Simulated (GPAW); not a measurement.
**Dielectric function and optical constants of SnO2 (Cassiterite)**

Wanted: where SnO2 (Cassiterite) starts to absorb, how strongly, and its refractive index.

Calculated with GPAW 26.7.0; DFT, PBE, plane-wave PAW (GPAW data sets), scalar-relativistic, RPA, optical limit.

**1. Set-up**

Symmetry: P4_2/mnm, No. 136, tetragonal system. Conventional cell: a = 4.738 Å, b = 4.738 Å, c = 3.187 Å, α = 90.00°, β = 90.00°, γ = 90.00°. Sn has 6 O at 2.05 to 2.06 Å nearest. Nearest to O lie 3 Sn at 2.05 to 2.06 Å. Farther neighbours and most contacts between anions are not listed.

**2. Ground state**

First the ground state: is it a metal or has it a gap?

This step: DFT, PBE, plane-wave PAW (GPAW data sets), scalar-relativistic, ground state (GPAW 26.7.0).

gs.py reads:

```python
from ase import Atoms
from ase.dft.bandgap import bandgap
from gpaw import GPAW, PW, FermiDirac

atoms = Atoms(['Sn', 'Sn', 'O', 'O', 'O', 'O'],
              cell=[[4.738000000000, 0.000000000000, 0.000000000000],
                    [0.000000000000, 4.738000000000, 0.000000000000],
                    [0.000000000000, 0.000000000000, 3.186500000000]],
              scaled_positions=[[0.500000000000, 0.500000000000, 0.500000000000],
                                [0.000000000000, 0.000000000000, 0.000000000000],
                                [0.807100000000, 0.192900000000, 0.500000000000],
                                [0.692900000000, 0.692900000000, 0.000000000000],
                                [0.192900000000, 0.807100000000, 0.500000000000],
                                [0.307100000000, 0.307100000000, 0.000000000000]],
              pbc=[True, True, True])
atoms.calc = GPAW(mode=PW(500), xc='PBE', kpts={'size': (5, 5, 7), 'gamma': True},
                  occupations=FermiDirac(0.05), maxiter=150, txt='gs.txt')
print('energy (eV)', atoms.get_potential_energy())
print('Fermi level (eV)', atoms.calc.get_fermi_level())
print('valence electrons', atoms.calc.get_number_of_electrons())
print('gap (eV)', bandgap(atoms.calc, output=None)[0])
print('direct gap (eV)', bandgap(atoms.calc, direct=True, output=None)[0])
atoms.calc.write('gs.gpw')
```

Started as:

```sh
$ OMP_NUM_THREADS=1 python gs.py
```

Numbers of over 12 decimals in the logs are rounded to 6 here.

The program printed:

```text
__  _  _
 | _ |_)|_||  |
 |__||  | ||/\| - 26.7.0

Versions:
  Python: 3.12.14
  ASE:    3.29.0
  Numpy:  2.5.5
  Scipy:  1.18.1
  Libxc:  7.0.0

Input parameters:
  mode=PW(ecut=500.0),
  kpts=MonkhorstPack(size=(5, 5, 7), gamma=True),
  maxiter=150,
  occupations=Occupations(name='fermi-dirac', width=0.05, fixmagmom=False),
  xc=XC(name='PBE')

Diagonalizing LCAO Hamiltonian
Converting LCAO to pw mode
    .-----------.
   /|           |
  / |           |
 *  | O         |
 |  .---Sn-O----.
 | /       O   /
 |/   O       /
 Sn----------*

Atoms  # Å, Bohr magnetons
|   | symbol |        x |        y |        z |    initial magnetic moments |
| 0 |     Sn | 2.369000 | 2.369000 | 1.593250 | ( 0.0000,  0.0000,  0.0000) |
| 1 |     Sn | 0.000000 | 0.000000 | 0.000000 | ( 0.0000,  0.0000,  0.0000) |
| 2 |      O | 3.824040 | 0.913960 | 1.593250 | ( 0.0000,  0.0000,  0.0000) |
| 3 |      O | 3.282960 | 3.282960 | 0.000000 | ( 0.0000,  0.0000,  0.0000) |
| 4 |      O | 0.913960 | 3.824040 | 1.593250 | ( 0.0000,  0.0000,  0.0000) |
| 5 |      O | 1.455040 | 1.455040 | 0.000000 | ( 0.0000,  0.0000,  0.0000) |

Unit cell  # Å
| periodic |        x |        y |        z |  lengths |    angles |
|      yes | 4.738000 | 0.000000 | 0.000000 | 4.738000 | 90.000000 |
|      yes | 0.000000 | 4.738000 | 0.000000 | 4.738000 | 90.000000 |
|      yes | 0.000000 | 0.000000 | 3.186500 | 3.186500 | 90.000000 |

Number of symmetries: 8
Symmetry operations  # r_c * U_cc + t_c -> r_c
|   | kind |            matrix            |
| 0 |  E   |  1, 0, 0,  0, 1, 0,  0, 0, 1 |
| 1 |  σ   |  1, 0, 0,  0, 1, 0,  0, 0,-1 |
| 2 |  σ   |  0, 1, 0,  1, 0, 0,  0, 0, 1 |
| 3 |  C2  |  0, 1, 0,  1, 0, 0,  0, 0,-1 |
| 4 |  σ   |  0,-1, 0, -1, 0, 0,  0, 0, 1 |
| 5 |  C2  |  0,-1, 0, -1, 0, 0,  0, 0,-1 |
| 6 |  C2  | -1, 0, 0,  0,-1, 0,  0, 0, 1 |
| 7 |  i   | -1, 0, 0,  0,-1, 0,  0, 0,-1 |

BZ-sampling:
  Number of BZ points: 175
  Number of IBZ points: 36

  Monkhorst-Pack size: [5, 5, 7]
  Monkhorst-Pack shift: [0, 0, 0]

K-points  # in reciprocal-cell coordinates
|     |                                coordinates |     weight |
|   0 | (  0.00000000,   0.00000000,   0.00000000) | 0.00571429 |
|   1 | (  0.00000000,   0.00000000,   0.14285714) | 0.01142857 |
|   2 | (  0.00000000,   0.00000000,   0.28571429) | 0.01142857 |
|   3 | (  0.00000000,   0.00000000,   0.42857143) | 0.01142857 |
|   4 | (  0.20000000,  -0.20000000,   0.00000000) | 0.01142857 |
|   5 | (  0.20000000,  -0.20000000,   0.14285714) | 0.02285714 |
|   6 | (  0.20000000,  -0.20000000,   0.28571429) | 0.02285714 |
|   7 | (  0.20000000,  -0.20000000,   0.42857143) | 0.02285714 |
|   8 | (  0.20000000,   0.00000000,   0.00000000) | 0.02285714 |
|   9 | (  0.20000000,   0.00000000,   0.14285714) | 0.04571429 |
| ... |                                            |            |
|  35 | (  0.40000000,   0.40000000,   0.42857143) | 0.02285714 |

Plane wave coefficients: 1843
Cutoff: 500.0 eV

Spin-components: 1 (collinear spins)
Bands:           34
Projectors:      32
Spin-degeneracy: 2
Datatype:        complex128

Parallelization:
  kpt:    1
  domain: 1
  band:   1

Density:
  Valence electrons: 52.0
  Components: 1
  Grid points: [25 25 18]
  Charge: 0.0  # |e|

Potential:
  Grid points: [25 25 18]

species:
  Sn:
    name:    Tin
    id:
    Z:       50.0
    valence: 14
    core:    36
    charge:  0.0  # [|e|]
    compensation charges:
      type: gauss
      rc: 0.38  # [Å]
      lmax: 2
    cutoffs:
      filter: 2.23  # [Å]
      core: 2.35  # [Å]
    projectors
    | kind |    occ | energy [eV] | rcut [Å] |
    |   5s |  2.000 |     -10.538 |    1.201 |
    |   5p |  2.000 |      -3.696 |    1.270 |
    |   4d | 10.000 |     -25.845 |    1.185 |
    |    s |        |      16.674 |    1.201 |
    |    p |        |      23.515 |    1.270 |
    |    d |        |       1.367 |    1.185 |

    Using partial waves for Sn as LCAO basis

  O:
    name:    Oxygen
    id:
    Z:       8.0
    valence: 6
    core:    2
    charge:  0.0  # [|e|]
    compensation charges:
      type: gauss
      rc: 0.21  # [Å]
      lmax: 2
    cutoffs:
      filter: 1.17  # [Å]
      core: 0.83  # [Å]
    projectors
    | kind |    occ | energy [eV] | rcut [Å] |
    |   2s |  2.000 |     -23.961 |    0.688 |
    |   2p |  4.000 |      -9.029 |    0.598 |
    |    s |        |       3.251 |    0.688 |
    |    p |        |      18.182 |    0.598 |
    |    d |        |       0.000 |    0.619 |

    Using partial waves for O as LCAO basis

Reference energy: -344184.795819  # eV

eigensolver:
  PPCG
  Converge bands: occupied
  niter=2

density mixing:
  MSR1-Mixer
  Pratt-step length: 0.05
  Maximum mixing coefficient: 0.75
  Old densities: 10
  SVD Regularization: 0.005
  Good broyden scale: 1.0
  Trust region scale: 1.0
  Backstep threshold: 4.0
  History deletion threshold: 6.0
  Fourier metric: weight=20.0, sigma=0.015

occupation numbers:
  Fermi-Dirac:
    width: 0.0500  # eV

poisson solver:
  ecut: 4000.0  # eV

xc functional:
  name: PBE with 2 nearest neighbor stencil

convergence criteria:
- Maximum [total energy] change in last 3 cyles: 0.0005 eV / valence electron
- Maximum integral of absolute [dens]ity change: 0.0001 electrons / valence electron
- Maximum integral of absolute [eigenst]ate change: 4e-08 eV^2 / valence electron
maximum number of iterations: 150

SCF iterations
|iter     |      energy | eigst |  dens |
|iter:   1||  -42.567221 | +0.16 |       |
|iter:   2||  -41.117110 | -1.34 | -0.88 |
|iter:   3||  -37.048474 | -0.43 | -0.93 |
|iter:   4||  -37.039839 | -2.78 | -1.51 |
|iter:   5||  -37.048326c| -3.28 | -1.81 |
|iter:   6||  -37.048810c| -4.60 | -2.89 |
|iter:   7||  -37.048907c| -4.84 | -3.29 |
|iter:   8||  -37.048885c| -5.50 | -3.54 |
|iter:   9||  -37.048886c| -7.25 | -4.31c|
|iter:  10||  -37.048886c| -7.82c| -4.91c|

Converged in 10 steps
SCF loop duration: 37.185 s (3.719 s/step)
Energy contributions relative to reference atoms: (reference = -344184.795819)

Energy contributions:
  Kinetic:          70.595317
  Coulomb:         -59.254329
  Zero:             -0.505768
  External:          0.000000
  Xc:              -47.884105
  Entropy:          -0.000000
  Spinorbit:         0.000000
  ----------------------------
  Free energy:     -37.048886
  Extrapolated:    -37.048886

dipole moment: (-15.484719, -15.484719, -28.333364)  # |e|*Ang

Fermi level: 6.726
Eigenvalues  # (at kpt = [0.000, 0.000, 0.000])
| band index |      eig [eV] | occ [0-2] |
|          0 |       -15.032 |     2.000 |
|        ... |               |           |
|         18 |         2.993 |     2.000 |
|         19 |         4.040 |     2.000 |
|         20 |         4.162 |     2.000 |
|         21 |         4.882 |     2.000 |
|         22 |         4.883 |     2.000 |
|         23 |         5.304 |     2.000 |
|         24 |         5.304 |     2.000 |
|         25 |         6.079 |     2.000 |
|         26 |         7.362 |     0.000 |
|         27 |        12.270 |     0.000 |
|         28 |        12.439 |     0.000 |
|         29 |        12.442 |     0.000 |
|         30 |        16.586 |     0.000 |
|         31 |        16.724 |     0.000 |
|         32 |        18.218 |     0.000 |
|         33 |        21.426 |     0.000 |

Gap: 1.284 eV
Transition (v -> c):
  (s=0, k=0, n=25, [0.00, 0.00, 0.00]) -> (s=0, k=0, n=26, [0.00, 0.00, 0.00])
No difference between direct/indirect transitions

--- standard output ---
energy (eV) -37.048886
Fermi level (eV) 6.725547
valence electrons 52.0
gap (eV) 1.283716
direct gap (eV) 1.283716
```

It took 41 s on 1 thread of Arm Neoverse V1, shared host; peak memory 0.19 GiB.

Read-outs, printed or worked out from the files:

* energy: -37.05 eV
* Fermi energy: 6.726 eV
* gap on the k-mesh: 1.284 eV
* direct gap on the mesh: 1.284 eV
* electrons: 52

There is a gap, 1.28 eV on this mesh (points off the mesh can give less), so no carriers' term is needed.

**3. Bands for the response**

The response needs many more empty bands than the density does.

This step: DFT, PBE, plane-wave PAW (GPAW data sets), scalar-relativistic, bands at fixed density (GPAW 26.7.0).

nscf.py reads:

```python
from ase.dft.bandgap import bandgap
from gpaw import GPAW, FermiDirac

calc = GPAW('gs.gpw').fixed_density(kpts={'size': (6, 6, 8), 'gamma': True}, nbands=57, convergence={'bands': 51},
                                    occupations=FermiDirac(0.001), txt='nscf.txt')
print('gap (eV)', bandgap(calc, output=None)[0])
print('direct gap (eV)', bandgap(calc, direct=True, output=None)[0])
print('top band over the Fermi level (eV)', min(calc.get_eigenvalues(kpt=k)[50] for k in range(len(calc.get_ibz_k_points()))) - calc.get_fermi_level())
calc.write('full.gpw', mode='all')
```

Started as:

```sh
$ OMP_NUM_THREADS=1 python nscf.py
```

The program printed:

```text
Diagonalizing LCAO Hamiltonian
Converting LCAO to pw mode
convergence criteria:
- Maximum integral of absolute [eigenst]ate change: 4e-08 eV^2 / valence electron
maximum number of iterations: 150

SCF iterations
|iter     |      energy | eigst |  dens |
|iter:   1||             | +2.96 |       |
|iter:   2||             | +1.78 |       |
|iter:   3||             | +0.78 |       |
|iter:   4||             | -0.36 |       |
|iter:   5||             | -1.26 |       |
|iter:   6||             | -2.26 |       |
|iter:   7||             | -3.07 |       |
|iter:   8||             | -3.98 |       |
|iter:   9||             | -4.61 |       |
|iter:  10||             | -5.41 |       |
|iter:  11||             | -6.10 |       |
|iter:  12||             | -6.86 |       |
|iter:  13||             | -7.43c|       |
SCF steps: 13
  __  _  _
 | _ |_)|_||  |
 |__||  | ||/\| - 26.7.0

Versions:
  Python: 3.12.14
  ASE:    3.29.0
  Numpy:  2.5.5
  Scipy:  1.18.1
  Libxc:  7.0.0

Input parameters:
  mode=PW(ecut=500.0),
  convergence={'bands': 51},
  gpts=array([25, 25, 18]),
  kpts=MonkhorstPack(size=(6, 6, 8), gamma=True),
  maxiter=150,
  nbands=57,
  occupations=Occupations(name='fermi-dirac', width=0.001, fixmagmom=False),
  parallel={},
  xc=XC(name='PBE')

--- standard output ---
gap (eV) 1.283716
direct gap (eV) 1.283716
top band over the Fermi level (eV) 24.742078
```

Elapsed: 2.4 min, on 1 thread; peak memory 0.3 GiB.

**4. Dielectric function, RPA**

Local fields let the induced charge screen the field inside the cell, which as a rule lowers ε, most along directions where the density is uneven.

This step: DFT, PBE, plane-wave PAW (GPAW data sets), scalar-relativistic, RPA, optical limit (GPAW 26.7.0).

df.py reads:

```python
from gpaw.response.df import DielectricFunction

df = DielectricFunction('full.gpw', frequencies={'type': 'nonlinear', 'domega0': 0.03, 'omega2': 8},
                        ecut=30,
                        eta=0.1,
                        nbands=51,
                        txt='df.txt')
for direction in ['x', 'z']:
    df.get_dielectric_function(xc='RPA', direction=direction, filename=f'df_{direction}.csv')
```

Started as:

```sh
$ OMP_NUM_THREADS=1 python df.py
```

The program printed:

```text
Using integrator: PointIntegrator
NonLinearFrequencyDescriptor(from 0.000 to 48.709 eV, 462 points)
Nonperiodic BCs:  [False False False]
Using integrator: PointIntegrator
NonLinearFrequencyDescriptor(from 0.000 to 48.709 eV, 462 points)
Nonperiodic BCs:  [False False False]

Calculating chi0 body with:
    Ground state adapter containing:
    Number of spins: 1
    Number of kpoints: 288
    Number of irreducible kpoints: 65
    Number of completely occupied states: 26
    Number of partially occupied states: 26

    Linear response parametrization:
    q_c: [0.0, 0.0, 0.0]
    Number of frequency points: 462
    Planewave cutoff: 30.0
    Number of bands: 51
    Number of planewaves: 31
    Broadening (eta): 0.1

Integrating chi0 body.

Symmetries of q_c:
    Direct symmetries (Uq -> q): 8
    Indirect symmetries (TUq -> q): 0
In total 8 allowed symmetries.

65 groups of equivalent kpoints. 77.430556% reduction.

Integral kind: spectral function

Calculating chi0 optical extensions with:
    Ground state adapter containing:
    Number of spins: 1
    Number of kpoints: 288
    Number of irreducible kpoints: 65
    Number of completely occupied states: 26
    Number of partially occupied states: 26

    Linear response parametrization:
    Number of frequency points: 462
    Planewave cutoff: 30.0
    Number of bands: 51
    Number of planewaves: 31
    Broadening (eta): 0.1
Integrating chi0 head and wings.

Symmetries of q_c:
    Direct symmetries (Uq -> q): 8
    Indirect symmetries (TUq -> q): 0
In total 8 allowed symmetries.

65 groups of equivalent kpoints. 77.430556% reduction.

Integral kind: spectral function wings
```

Elapsed: 24 s, on 1 thread; peak memory 0.26 GiB.

This step gave:

```
electronic dielectric constant ε∞, mean over x, y and z (by symmetry where fewer were run) : 4.245
```

The Im ε has structure finer than the step of the table below, so its rows give means over 0.5 eV, whole bins alone (the curve runs from 0 to 24.7 eV). Peaks (eV: height): E ∥ x 2.06: 1.23, 3.38: 1.65, 6.44: 3.39, 6.87: 4.10, 9.75: 4.12, 14.22: 3.86; E ∥ z 4.20: 3.13, 6.39: 3.64, 7.85: 6.34, 8.83: 7.96, 14.49: 3.34.

Sum at mesh points, not converged in k; values under the direct gap are tails of Lorentzian lines. Im ε against photon energy; means over each step:

```tsv
photon energy (eV)	E ∥ x	E ∥ z
0.5	0.0109	0.00696
1.0	0.0270	0.0149
1.5	0.0766	0.0252
2.0	0.621	0.0418
2.5	0.553	0.0823
3.0	1.02	0.465
3.5	1.40	1.13
4.0	1.14	1.53
4.5	1.25	1.46
5.0	1.50	1.84
5.5	1.71	2.21
6.0	2.28	2.89
6.5	3.09	3.14
7.0	3.90	3.34
7.5	3.00	4.58
8.0	2.50	5.62
8.5	2.13	6.43
9.0	3.29	7.31
9.5	3.92	4.60
10.0	3.89	4.30
10.5	3.21	3.64
11.0	2.82	2.48
11.5	2.45	2.10
12.0	2.44	2.12
12.5	2.26	1.75
13.0	2.52	2.07
13.5	2.94	2.74
14.0	3.75	2.98
14.5	3.53	2.98
15.0	2.73	2.25
15.5	2.49	2.27
16.0	2.10	2.35
16.5	2.04	1.81
17.0	1.76	2.14
17.5	1.67	1.72
18.0	1.44	1.48
18.5	1.11	1.26
19.0	1.11	1.09
19.5	1.04	0.852
20.0	0.853	0.950
20.5	0.806	0.774
21.0	0.958	0.755
21.5	0.848	0.608
22.0	0.978	0.629
22.5	0.792	0.634
23.0	0.788	0.542
23.5	0.835	0.648
24.0	0.695	0.616
```

The reflectivity at normal incidence has structure finer than the step of the table below, so its rows give means over 0.5 eV, whole bins alone (the curve runs from 0 to 24.7 eV). Peaks (eV: height): E ∥ x 6.82: 20.8, 10.24: 22.2, 14.59: 26.7, 15.63: 25.5, 16.75: 24.2, 18.05: 26.8, 19.81: 19.9; E ∥ z 7.85: 27.8, 9.15: 38.2, 9.89: 31.5, 10.81: 32.0, 14.68: 26.9, 17.39: 30.1, 19.33: 31.4.

Sum at mesh points, not converged in k. Table of reflectivity at normal incidence by photon energy; means over each step:

```tsv
photon energy (eV)	E ∥ x (%)	E ∥ z (%)
0.5	11.8	12.7
1.0	12.1	12.9
1.5	12.9	13.3
2.0	13.5	13.8
2.5	13.9	14.7
3.0	13.9	16.6
3.5	13.6	16.3
4.0	12.7	18.2
4.5	13.4	15.8
5.0	14.3	17.5
5.5	15.3	18.2
6.0	16.7	19.9
6.5	18.2	19.0
7.0	19.9	20.4
7.5	15.6	24.0
8.0	13.3	25.8
8.5	12.8	28.2
9.0	17.6	35.6
9.5	19.8	30.0
10.0	20.6	29.4
10.5	18.4	28.8
11.0	17.0	28.0
11.5	13.9	17.3
12.0	13.7	16.0
12.5	12.2	11.6
13.0	13.4	11.6
13.5	15.6	15.3
14.0	21.2	19.9
14.5	25.5	22.6
15.0	24.3	21.5
15.5	23.9	18.9
16.0	21.9	23.6
16.5	23.1	20.5
17.0	22.0	22.2
17.5	22.1	27.2
18.0	25.3	27.0
18.5	21.6	26.2
19.0	18.0	25.7
19.5	18.2	23.5
20.0	17.4	21.1
20.5	11.5	19.9
21.0	11.4	19.8
21.5	11.6	17.5
22.0	12.2	11.3
22.5	13.4	14.5
23.0	10.6	9.53
23.5	12.3	8.93
24.0	13.0	8.25
```

The Im ε, E ∥ x has structure finer than the step of the table below, so its rows give means over 1 eV, whole bins alone (the curve runs from 0 to 24.7 eV). Peaks (eV: height): without local fields 2.1: 1.22, 3.4: 1.62, 6.9: 4.53, 9.8: 4.37, 14.2: 4.23; with local fields 2.1: 1.23, 3.4: 1.65, 6.4: 3.39, 6.9: 4.10, 9.8: 4.12, 14.2: 3.86.

Sum at mesh points, not converged in k; values under the direct gap are tails of Lorentzian lines. Table of Im ε, E ∥ x by photon energy; means over each step:

```tsv
photon energy (eV)	without local fields	with local fields
1	0.0299	0.0299
2	0.409	0.411
3	1.08	1.10
4	1.20	1.20
5	1.42	1.42
6	2.46	2.42
7	3.76	3.54
8	2.52	2.46
9	3.32	3.12
10	3.92	3.77
11	2.82	2.83
12	2.44	2.38
13	2.80	2.52
14	3.93	3.58
15	2.93	2.84
16	2.25	2.18
17	1.95	1.80
18	1.49	1.42
19	1.12	1.09
20	0.867	0.879
21	0.902	0.905
22	0.854	0.905
23	0.732	0.793
24	0.612	0.710
```

The loss function −Im 1/ε at q → 0 has structure finer than the step of the table below, so its rows give means over 1 eV, whole bins alone (the curve runs from 0 to 24.7 eV). Peaks (eV: height): E ∥ x 20.3: 1.30, 21.5: 1.15, 22.6: 1.32, 24.3: 1.42; E ∥ z 12.3: 0.538, 19.4: 1.25, 21.6: 1.77, 22.6: 1.78, 23.7: 1.37.

Sum at mesh points, not converged in k; values under the direct gap are tails of Lorentzian lines. Table of loss function −Im 1/ε at q → 0 by energy loss; means over each step:

```tsv
energy loss (eV)	E ∥ x	E ∥ z
1	0.00160	7.4e-4
2	0.0197	0.00191
3	0.0489	0.0170
4	0.0634	0.0477
5	0.0643	0.0557
6	0.0850	0.0763
7	0.149	0.0854
8	0.190	0.107
9	0.141	0.147
10	0.219	0.241
11	0.306	0.385
12	0.316	0.467
13	0.269	0.354
14	0.244	0.314
15	0.356	0.418
16	0.457	0.455
17	0.550	0.489
18	0.682	0.633
19	0.916	0.862
20	1.13	1.12
21	1.03	1.37
22	1.04	1.49
23	1.16	1.46
24	1.33	1.23
```

At chosen wavelengths:

```tsv
wavelength (nm)	n x	k x	R (%) x	1/α x	n z	k z	R (%) z	1/α z
1064	2.08	0.008	12.3	10 µm	2.13	0.004	13.0	20 µm
633	2.25	0.148	15.0	341 nm	2.18	0.009	13.7	5.6 µm
532	2.10	0.067	12.6	628 nm	2.22	0.014	14.3	3.1 µm
405	2.11	0.210	13.1	154 nm	2.41	0.105	17.2	306 nm
365	2.12	0.390	14.2	74 nm	2.28	0.232	15.7	125 nm
308	2.04	0.224	12.2	109 nm	2.55	0.238	19.4	103 nm
248	2.16	0.385	14.7	51 nm	2.37	0.319	17.2	62 nm
```

Below the direct gap, k and the depth come from the tails of the Lorentzian lines, not from transitions.

Rows near the edge hang on the gap, which this functional as a rule makes too small, and phonon-assisted absorption is left out.

**5. Results**

```
electronic dielectric constant ε∞, mean over x, y and z (by symmetry where fewer were run) (RPA) : 4.25
```

At this level (PBE, RPA) SnO2 has a mean ε∞ = 4.25 and n = 2.05 at 1550 nm (E ∥ x). On the mesh the gap is 1.28 eV and the least direct gap 1.28 eV. Local fields change the static value along x from 4.23 to 4.15 (-2 %). The static values by axis are 4.15 (x), 4.43 (z). Excitons and phonon-assisted transitions are missing; PBE gaps are as a rule too small, which pulls the onset down and ε∞ up. Spin-orbit coupling is left out although heavy atoms are present. The curves end at 25 eV, about where the summed bands run out. In this version of GPAW the matrix elements of the optical limit are incomplete, which can lower ε − 1 by up to a tenth where first-row anions or d states rule, and shift it by more in d metals. The sum runs over mesh points 0.25 Å⁻¹ apart with no interpolation, so peaks are partly noise of the mesh; over so small a direct gap single mesh points weigh heavily, so ε∞, n and their changes from run to run can be far off.

[Machine, clock and banner lines and Python warnings are left out of the logs.]

[Logs are printed without paths, hosts, clocks, repeated set-up lines and the standing remarks that a program may print on its own settings, such as how far it seeks lower states.]

[Hosts, paths, dates, database ids (printed as entryN), source tags and the programs' standing remarks are cut or masked in the printed files.]
